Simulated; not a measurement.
# K2TiF6 (P-3m1): the host for defect calculations, part 3 of 3

Before any defect goes in: K2TiF6 (P-3m1) at rest, and how it screens a charge.

Plane-wave PAW DFT, PBEsol; relaxation of the host's cell and atoms; PAW set soft_1 (the session's first sound run).

So far. Step 3 (Dielectric tensors of the host): The principal values of the electronic dielectric tensor are 2.30, 2.35 and 2.35. The principal values of the static dielectric tensor are 9.47, 9.47 and 10.72.

### 5. Defect free supercell relaxed from displaced atoms

This step: plane-wave PAW DFT, PBEsol; relaxation of the defect-free supercell from random displacements, a test of the host's stability; PAW set soft_1.

Input file pristine.rattled/input.yaml:

```yaml
crystal:
  lattice:
    - [-8.5674688086, 4.9464304229, 4.63739751]
    - [8.5674688086, -4.9464304229, 4.63739751]
    - [2.8558229362, 4.9464304229, -4.63739751]
  atoms:
    - { symbol: K, position: [0.18312802, 0.0164613534, 0.5] }
    - { symbol: K, position: [0.18312802, 0.5164613534, 0.0] }
    - { symbol: K, position: [0.68312802, 0.0164613534, 0.0] }
    - { symbol: K, position: [0.68312802, 0.5164613534, 0.5] }
    - { symbol: K, position: [0.31687198, 0.4835386466, 0.5] }
    - { symbol: K, position: [0.31687198, 0.9835386466, 0.0] }
    - { symbol: K, position: [0.81687198, 0.4835386466, 0.0] }
    - { symbol: K, position: [0.81687198, 0.9835386466, 0.5] }
    - { symbol: Ti, position: [0.0, 0.0, 0.0] }
    - { symbol: Ti, position: [0.0, 0.5, 0.5] }
    - { symbol: Ti, position: [0.5, 0.0, 0.5] }
    - { symbol: Ti, position: [0.5, 0.5, 0.0] }
    - { symbol: F, position: [0.4659430033, 0.0445134332, 0.7357112897] }
    - { symbol: F, position: [0.4659430033, 0.5445134332, 0.2357112897] }
    - { symbol: F, position: [0.9659430033, 0.0445134332, 0.2357112897] }
    - { symbol: F, position: [0.9659430033, 0.5445134332, 0.7357112897] }
    - { symbol: F, position: [0.4659430033, 0.3088021435, 0.0] }
    - { symbol: F, position: [0.4659430033, 0.8088021435, 0.5] }
    - { symbol: F, position: [0.9659430033, 0.3088021435, 0.5] }
    - { symbol: F, position: [0.9659430033, 0.8088021435, 0.0] }
    - { symbol: F, position: [0.2302317136, 0.3088021435, 0.7642887103] }
    - { symbol: F, position: [0.2302317136, 0.8088021435, 0.2642887103] }
    - { symbol: F, position: [0.7302317136, 0.3088021435, 0.2642887103] }
    - { symbol: F, position: [0.7302317136, 0.8088021435, 0.7642887103] }
    - { symbol: F, position: [0.2697682864, 0.1911978565, 0.2357112897] }
    - { symbol: F, position: [0.2697682864, 0.6911978565, 0.7357112897] }
    - { symbol: F, position: [0.7697682864, 0.1911978565, 0.7357112897] }
    - { symbol: F, position: [0.7697682864, 0.6911978565, 0.2357112897] }
    - { symbol: F, position: [0.0340569967, 0.4554865668, 0.2642887103] }
    - { symbol: F, position: [0.0340569967, 0.9554865668, 0.7642887103] }
    - { symbol: F, position: [0.5340569967, 0.4554865668, 0.7642887103] }
    - { symbol: F, position: [0.5340569967, 0.9554865668, 0.2642887103] }
    - { symbol: F, position: [0.0340569967, 0.1911978565, 0.0] }
    - { symbol: F, position: [0.0340569967, 0.6911978565, 0.5] }
    - { symbol: F, position: [0.5340569967, 0.1911978565, 0.5] }
    - { symbol: F, position: [0.5340569967, 0.6911978565, 0.0] }
basis:
  ecutwfc: 420
  xc_grid: 2
hamiltonian:
  xc: pbesol
  pseudopotentials: { kind: paw, paw: { folder: soft_1 }, xc_functional: pbe }
kpoints:
  mp_grid: { grid: [1, 1, 1] }
scf:
  occupations: { method: fermi_dirac, width: 0.01 }
  max_iter: 100
  lower_state_search: "off"
output:
  forces: true
relax:
  f_tol: 0.015
  max_steps: 120
  random_displacement: { amplitude: 0.06, seed: 9235 }
checkpoint:
  write: "../pristine.rattled.run"
  compress: false
  write_wavefunctions: false
  write_every: 100000
```

Started as:

```
dft run input.yaml --threads 8 --pin off --max-ram 17899MiB --backend cpu --events-out ev --progress --plain --runs-dir out
```

Numbers of over 12 decimals in the logs are rounded to 6 here.

What it wrote:

```text
[...]
Crystal: 36 atoms, lattice volume = 524.068 Å³
Basis set: ecut = 420 eV, 10293 PW (Γ), exchange–correlation on 150×150×100 points (8 copies of the dense FFT grid, shifted against one another)
Bands: 180, of which v1, the nominal top of the filled ones, is band 144 counted from 1 (143 counted from 0)
Symmetry: 1 space group operations
k-points: 1
[...]
SCF iter   1: F=—  HF=-41311.894928 eV  |F-HF|=—  |Δ(HF+E_count)|=         —  Δρ=1.49e-1  dr2=1.15e2  ethr=3.10e-3  ⟨swp⟩=6.0  Hψ=675  notcnv=0  defer=15
[...]
SCF iter   8: F=-41284.698755 eV  HF=-41284.698750 eV  |F-HF|=5.00e-6  |Δ(HF+E_count)|=   3.98e-5  Δρ=3.20e-5  dr2=4.86e-6  ethr=1.95e-9  ⟨swp⟩=2.0  Hψ=602  notcnv=0
SCF 1 converged in 8 iterations: F = -41284.698755 eV  dr2 = 4.86e-6
[...]
relax step   1: F+E_penalty+E_count = -41284.69875512 eV  Δ(F+E_penalty+E_count) = +0.000e0 eV  max|allowed force component| = 1.902e0 eV/Å  Δτ_max = 0.0000 Å  (8 SCF iters, dr2 threshold 5.63e-6 eV, accepted)
[...]
relax step   2: F+E_penalty+E_count = -41284.99018449 eV  Δ(F+E_penalty+E_count) = -2.914e-1 eV  max|allowed force component| = 9.811e-1 eV/Å  Δτ_max = 0.1966 Å  (8 SCF iters, dr2 threshold 1.00e-4 eV, accepted)
relax step   3: F+E_penalty+E_count = -41285.17920411 eV  Δ(F+E_penalty+E_count) = -1.890e-1 eV  max|allowed force component| = 2.246e-2 eV/Å  Δτ_max = 0.1580 Å  (8 SCF iters, dr2 threshold 6.02e-5 eV, accepted)
relax step   4: F+E_penalty+E_count = -41285.17920670 eV  Δ(F+E_penalty+E_count) = -2.586e-6 eV  max|allowed force component| = 2.233e-2 eV/Å  Δτ_max = 0.0000 Å  (4 SCF iters, accepted)
relax step   5: F+E_penalty+E_count = -41285.18146819 eV  Δ(F+E_penalty+E_count) = -2.261e-3 eV  max|allowed force component| = 1.513e-2 eV/Å  Δτ_max = 0.0304 Å  (8 SCF iters, accepted)
SCF iter   1: F=—  HF=-41285.182128 eV  |F-HF|=—  |Δ(HF+E_count)|=         —  Δρ=1.20e-3  dr2=3.15e-3  ethr=1.86e-5  ⟨swp⟩=3.0  Hψ=341  notcnv=0  defer=24
[...]
SCF iter   7: F=-41285.182009 eV  HF=-41285.182009 eV  |F-HF|=1.72e-8  |Δ(HF+E_count)|=   4.94e-8  Δρ=2.04e-6  dr2=1.99e-8  ethr=3.47e-11  ⟨swp⟩=4.0  Hψ=521  notcnv=0
SCF 6 converged in 7 iterations: F = -41285.182009 eV  dr2 = 1.99e-8
relax step   6: F+E_penalty+E_count = -41285.18200901 eV  Δ(F+E_penalty+E_count) = -5.408e-4 eV  max|allowed force component| = 6.537e-3 eV/Å  Δτ_max = 0.0159 Å  (7 SCF iters, accepted)
SCF converged after 7 iterations
Free energy (F): -41285.182009 eV
[...]
Internal energy: -41285.182009 eV  (E = F + TS)
E sigma→0 (E₀):  -41285.182009 eV
Fermi energy:    4.077693 eV
[...]
--- Forces (eV/Å), atoms counted from 1 ---
  atom   1  K      0.00089663    -0.00088289     0.00021953
  atom   2  K      0.00112785    -0.00114813     0.00109071
  atom   3  K      0.00173115    -0.00025964     0.00057940
  atom   4  K      0.00044899     0.00010089     0.00183539
  atom   5  K     -0.00054075     0.00058097    -0.00153731
  atom   6  K     -0.00203748     0.00026546    -0.00128483
  atom   7  K     -0.00133832     0.00071739    -0.00110654
  atom   8  K     -0.00098285    -0.00019706    -0.00052607
  atom   9  Ti     0.00121808     0.00192384     0.00013600
  atom  10  Ti    -0.00094121    -0.00172775    -0.00045047
  atom  11  Ti     0.00116277     0.00088359    -0.00013375
  atom  12  Ti    -0.00132920    -0.00096932     0.00006051
  atom  13  F     -0.00520376    -0.00055007     0.00394427
  atom  14  F     -0.00437366     0.00041951     0.00099685
  atom  15  F     -0.00653685    -0.00049410     0.00389262
  atom  16  F     -0.00590068    -0.00066543     0.00177187
  atom  17  F      0.00305472    -0.00278914    -0.00092858
  atom  18  F      0.00237742    -0.00084443    -0.00225044
  atom  19  F      0.00362349    -0.00228237    -0.00148409
  atom  20  F      0.00327749    -0.00264898    -0.00155559
  atom  21  F     -0.00200812     0.00522019     0.00266397
  atom  22  F     -0.00219084     0.00465771     0.00185255
  atom  23  F     -0.00252191     0.00534295     0.00243959
  atom  24  F     -0.00175509     0.00385850     0.00167375
  atom  25  F      0.00331668    -0.00476944    -0.00135405
  atom  26  F      0.00104066    -0.00494155    -0.00164325
  atom  27  F      0.00214038    -0.00418592    -0.00339607
  atom  28  F      0.00225249    -0.00470092    -0.00170671
  atom  29  F      0.00574583     0.00019939    -0.00267141
  atom  30  F      0.00624453     0.00100449    -0.00291186
  atom  31  F      0.00392003     0.00025956    -0.00229643
  atom  32  F      0.00583138    -0.00012476    -0.00260582
  atom  33  F     -0.00263186     0.00181535     0.00226042
  atom  34  F     -0.00395819     0.00300193     0.00072327
  atom  35  F     -0.00223222     0.00144085     0.00154977
  atom  36  F     -0.00293279     0.00248249     0.00214231
  max |Σ_I F_I| component: 1.05e-5 eV/Å
--- Relaxed structure (6 steps of the walk, 6 accepted, 0 SCFs on fresh bases) ---
  F+E_penalty+E_count = -41285.18200901 eV   max|allowed force component| = 6.537e-3 eV/Å
  atoms:
    - { symbol: K, position: [0.182470, 0.014851, 0.500335] }
    - { symbol: K, position: [0.182439, 0.514856, 0.000317] }
    - { symbol: K, position: [0.682482, 0.014892, 0.000292] }
    - { symbol: K, position: [0.682205, 0.514652, 0.500212] }
    - { symbol: K, position: [0.316081, 0.481482, 0.500219] }
    - { symbol: K, position: [0.316302, 0.981731, 0.000392] }
    - { symbol: K, position: [0.816234, 0.481661, 0.000344] }
    - { symbol: K, position: [0.816197, 0.981546, 0.500361] }
    - { symbol: Ti, position: [-0.000954, -0.002106, 0.000199] }
    - { symbol: Ti, position: [-0.000504, 0.498462, 0.500399] }
    - { symbol: Ti, position: [0.499483, -0.001648, 0.500286] }
    - { symbol: Ti, position: [0.499094, 0.498033, 0.000278] }
    - { symbol: F, position: [0.465689, 0.043779, 0.736069] }
    - { symbol: F, position: [0.465342, 0.543536, 0.236064] }
    - { symbol: F, position: [0.965260, 0.043413, 0.235984] }
    - { symbol: F, position: [0.965729, 0.544000, 0.736160] }
    - { symbol: F, position: [0.463792, 0.306288, 0.000615] }
    - { symbol: F, position: [0.464116, 0.806569, 0.500519] }
    - { symbol: F, position: [0.964222, 0.306733, 0.500710] }
    - { symbol: F, position: [0.963683, 0.806134, 0.000525] }
    - { symbol: F, position: [0.229519, 0.307363, 0.764143] }
    - { symbol: F, position: [0.229974, 0.807838, 0.264117] }
    - { symbol: F, position: [0.729943, 0.307865, 0.264249] }
    - { symbol: F, position: [0.729528, 0.807334, 0.764051] }
    - { symbol: F, position: [0.268578, 0.188408, 0.236348] }
    - { symbol: F, position: [0.269023, 0.689081, 0.736586] }
    - { symbol: F, position: [0.769038, 0.188960, 0.736425] }
    - { symbol: F, position: [0.768620, 0.688605, 0.236386] }
    - { symbol: F, position: [0.033259, 0.452912, 0.264600] }
    - { symbol: F, position: [0.032826, 0.952417, 0.764424] }
    - { symbol: F, position: [0.532803, 0.452510, 0.764448] }
    - { symbol: F, position: [0.533317, 0.952907, 0.264562] }
    - { symbol: F, position: [0.034416, 0.189690, -1.741700923030276e-5] }
    - { symbol: F, position: [0.034807, 0.690175, 0.499941] }
    - { symbol: F, position: [0.534869, 0.190166, 0.500104] }
    - { symbol: F, position: [0.534302, 0.689696, -0.000115] }
```

Wall time 6.2 s (8 threads of Arm Neoverse V2, shared host); peak memory 0.73 GiB.

Relaxation path:

```tsv
step	energy less that of the first step (eV)	largest force component (eV/Å)
1	0.0000	1.9018
2	-0.2914	0.9811
3	-0.4804	0.0225
4	-0.4805	0.0223
5	-0.4827	0.0151
6	-0.4833	0.0065
```

The atoms that moved most (Å, from the sites as typed, ahead of the random displacement, the mean shift of all atoms taken out):

```tsv
atom	dx	dy	dz	length
F20	0.007	-0.002	-0.012	0.014
F34	-0.007	0.002	0.012	0.014
F35	-0.007	0.003	0.012	0.014
F17	0.007	-0.002	-0.011	0.014
F33	-0.008	0.002	0.008	0.011
F19	0.008	-0.002	-0.008	0.011
F16	0.007	-0.003	0.008	0.011
F18	0.007	-0.002	-0.008	0.011
```

Final coordinates:

```xyz
36
Lattice="-8.5675 4.9464 4.6374 8.5675 -4.9464 4.6374 2.8558 4.9464 -4.6374" Properties=species:S:1:pos:R:3 pbc="T T T"
K    -0.0072    3.3040   -1.4052
K     2.8489   -1.6427    3.2322
K    -5.7187    3.3036    3.2327
K    -0.0070    3.3031    3.2306
K     2.8456    1.6562    1.3789
K     5.7022   -3.2896    6.0177
K    -2.8655    1.6566    6.0173
K     2.8456    1.6571    6.0165
Ti   -0.0093    0.0067   -0.0151
Ti    5.7039    0.0071   -0.0113
Ti   -2.8647    4.9534   -0.0114
Ti   -0.0083    0.0066    4.6228
F    -1.5126    5.7279   -1.0508
F     1.3441    0.7809    3.5838
F    -7.2240    5.7271    3.5833
F    -1.5108    5.7274    3.5873
F    -1.3477    0.7821    3.5683
F     4.3633    0.7819    3.5716
F    -4.2031    5.7290    3.5719
F    -1.3483    0.7819    8.2049
F     2.8492    3.3947   -1.0539
F     5.7051   -1.5519    3.5879
F    -2.8615    3.3949    3.5873
F     2.8486    3.3945    3.5838
F    -0.0119    1.5656    1.0232
F     5.7024    1.5657    1.0273
F    -2.8667    6.5120    1.0275
F    -0.0104    1.5651    5.6615
F     4.3510   -0.7670    1.0275
F    10.0616   -0.7675    1.0240
F     1.4952    4.1785    1.0242
F     4.3504   -0.7668    5.6653
F     1.3303   -0.7681    1.0394
F     7.0426   -0.7688    1.0436
F    -1.5250    4.1788    1.0431
F     1.3310   -0.7692    5.6767
```

The relaxation ends 13 meV an atom lower than the displaced start, with a largest force component of 0.0065 eV/Å.

### 6. Host on a dense mesh

This step: plane-wave PAW DFT, PBEsol; single point of the defect-free host, a test of the k-point sampling; PAW set soft_1.

System of this step: K2TiF6 (P-3m1). Symmetry: P-3m1, No. 164, trigonal system. The conventional cell has a = 5.712 Å, b = 5.712 Å, c = 4.637 Å, α = 90.00°, β = 90.00°, γ = 120.00°. K has 12 F at 2.81 to 3.00 Å nearest. Nearest to Ti lie 6 F at 1.87 Å. Nearest to F lie 1 Ti at 1.87 Å and 4 K at 2.81 to 3.00 Å. Farther neighbours and most contacts between anions are not listed.

Input file dense/input.yaml:

```yaml
crystal:
  lattice:
    - [5.7116458724, 0.0, 0.0]
    - [-2.8558229362, 4.9464304229, 0.0]
    - [0.0, 0.0, 4.63739751]
  atoms:
    - { symbol: K, position: [0.3333333333, 0.6666666667, 0.6995893734] }
    - { symbol: K, position: [0.6666666667, 0.3333333333, 0.3004106266] }
    - { symbol: Ti, position: [0.0, 0.0, 0.0] }
    - { symbol: F, position: [0.3142817196, 0.1571408598, 0.7747451467] }
    - { symbol: F, position: [0.8428591402, 0.1571408598, 0.7747451467] }
    - { symbol: F, position: [0.8428591402, 0.6857182804, 0.7747451467] }
    - { symbol: F, position: [0.1571408598, 0.3142817196, 0.2252548533] }
    - { symbol: F, position: [0.6857182804, 0.8428591402, 0.2252548533] }
    - { symbol: F, position: [0.1571408598, 0.8428591402, 0.2252548533] }
basis:
  ecutwfc: 420
  xc_grid: 2
hamiltonian:
  xc: pbesol
  pseudopotentials: { kind: paw, paw: { folder: soft_1 }, xc_functional: pbe }
kpoints:
  mp_grid: { grid: [6, 6, 6] }
scf:
  occupations: { method: fermi_dirac, width: 0.01 }
  max_iter: 100
  lower_state_search: "off"
checkpoint:
  write: "../dense.run"
  compress: false
  write_wavefunctions: false
  write_every: 100000
```

What it wrote:

```text
[...]
Crystal: 9 atoms, lattice volume = 131.017 Å³
Basis set: ecut = 420 eV, 2607 PW (Γ), exchange–correlation on 80×80×64 points (8 copies of the dense FFT grid, shifted against one another)
Bands: 45, of which v1, the nominal top of the filled ones, is band 36 counted from 1 (35 counted from 0)
Symmetry: 12 space group operations
[...]
k-points: 34 of 216
[...]
SCF iter   1: F=—  HF=-10328.219202 eV  |F-HF|=—  |Δ(HF+E_count)|=         —  Δρ=1.52e-1  dr2=2.96e1  ethr=3.10e-3  ⟨swp⟩=8.0  Hψ=6396  notcnv=0
[...]
SCF iter   9: F=-10321.323927 eV  HF=-10321.323927 eV  |F-HF|=5.55e-9  |Δ(HF+E_count)|=   2.90e-7  Δρ=2.13e-6  dr2=7.58e-9  ethr=1.39e-10  ⟨swp⟩=2.0  Hψ=2822  notcnv=0
SCF 1 converged in 9 iterations: F = -10321.323927 eV  dr2 = 7.58e-9
[...]
SCF converged after 9 iterations
Free energy (F): -10321.323927 eV
[...]
Internal energy: -10321.323927 eV  (E = F + TS)
E sigma→0 (E₀):  -10321.323927 eV
Fermi energy:    4.083920 eV
[...]
```

It took 1.4 s on 8 threads; peak memory 0.64 GiB.

### 7. Defect free supercell at the zone centre

The supercell is run at the zone centre, to see how far that sampling misses the dense mesh.

System of this step: K2TiF6 (P-3m1). Symmetry: P-3m1, No. 164, trigonal system. Conventional cell: a = 5.712 Å, b = 5.712 Å, c = 4.637 Å, α = 90.00°, β = 90.00°, γ = 120.00°. Nearest to K lie 12 F at 2.81 to 3.00 Å. Nearest to Ti lie 6 F at 1.87 Å. Nearest to F lie 1 Ti at 1.87 Å and 4 K at 2.81 to 3.00 Å. Nearest to F lie 1 Ti at 1.87 Å and 4 K at 2.81 to 3.00 Å. Farther neighbours and most contacts between anions are not listed.

pristine.sampling_gamma/input.yaml, as its differences from pristine.rattled/input.yaml of step 5:

```diff
@@ -54,10 +54,4 @@
   lower_state_search: "off"
-output:
-  forces: true
-relax:
-  f_tol: 0.015
-  max_steps: 120
-  random_displacement: { amplitude: 0.06, seed: 9235 }
 checkpoint:
-  write: "../pristine.rattled.run"
+  write: "../pristine.sampling_gamma.run"
   compress: false
```

What it wrote:

```text
[...]
Crystal: 36 atoms, lattice volume = 524.068 Å³
Basis set: ecut = 420 eV, 10293 PW (Γ), exchange–correlation on 150×150×100 points (8 copies of the dense FFT grid, shifted against one another)
Bands: 180, of which v1, the nominal top of the filled ones, is band 144 counted from 1 (143 counted from 0)
Symmetry: 16 space group operations
[...]
k-points: 1
[...]
SCF iter   1: F=—  HF=-41312.515572 eV  |F-HF|=—  |Δ(HF+E_count)|=         —  Δρ=1.50e-1  dr2=1.16e2  ethr=3.10e-3  ⟨swp⟩=7.0  Hψ=717  notcnv=0  defer=4
[...]
SCF iter  10: F=-41285.181358 eV  HF=-41285.181358 eV  |F-HF|=9.03e-9  |Δ(HF+E_count)|=   1.11e-7  Δρ=1.58e-6  dr2=1.05e-8  ethr=3.47e-11  ⟨swp⟩=2.0  Hψ=317  notcnv=0
SCF 1 converged in 10 iterations: F = -41285.181358 eV  dr2 = 1.05e-8
[...]
SCF converged after 10 iterations
Free energy (F): -41285.181358 eV
[...]
Internal energy: -41285.181358 eV  (E = F + TS)
E sigma→0 (E₀):  -41285.181358 eV
Fermi energy:    4.077644 eV
[...]
```

Run time: 1.2 s. Hardware: 8 threads; peak memory 0.72 GiB.

### 8. Results

| Property | Result |
| --- | --- |
| primitive cell vectors, lengths | 5.712, 5.712, 4.637 Å |
| electronic dielectric constant | principal values (2.30, 2.35, 2.35) |
| static dielectric constant | principal values (9.47, 9.47, 10.72) |
| gap on the k-mesh of the response run (PBEsol) | 5.02 eV |
| supercell relaxed in its symmetry less the displaced and relaxed one | 0.001 eV |
| energy an atom at the zone centre alone less that on the dense mesh | 0.003 eV |

Step 5: The energy fell by 0.483 eV from the randomly displaced start; against the sites as typed, F20 ends farthest off, by 0.01 Å, once the mean shift is taken out. The displaced cell ends within 0.01 eV of the symmetric one relaxed in its symmetry, so no lower structure shows in this supercell. The k-mesh can miss the band edges, so this gap is an upper bound at this level. All at zero temperature.

[Logs are printed without paths, hosts, clocks, repeated set-up lines and the standing remarks that a program may print on its own settings, such as how far it seeks lower states.]

[Hosts, paths, dates, database ids (printed as entryN), source tags and the programs' standing remarks are cut or masked in the printed files.]

[Runs of the host that timed out are not shown.]

[For some hosts the program warned that the k-mesh of the response run may be too coarse for force constants and the static dielectric constant; such warnings are not always shown.]
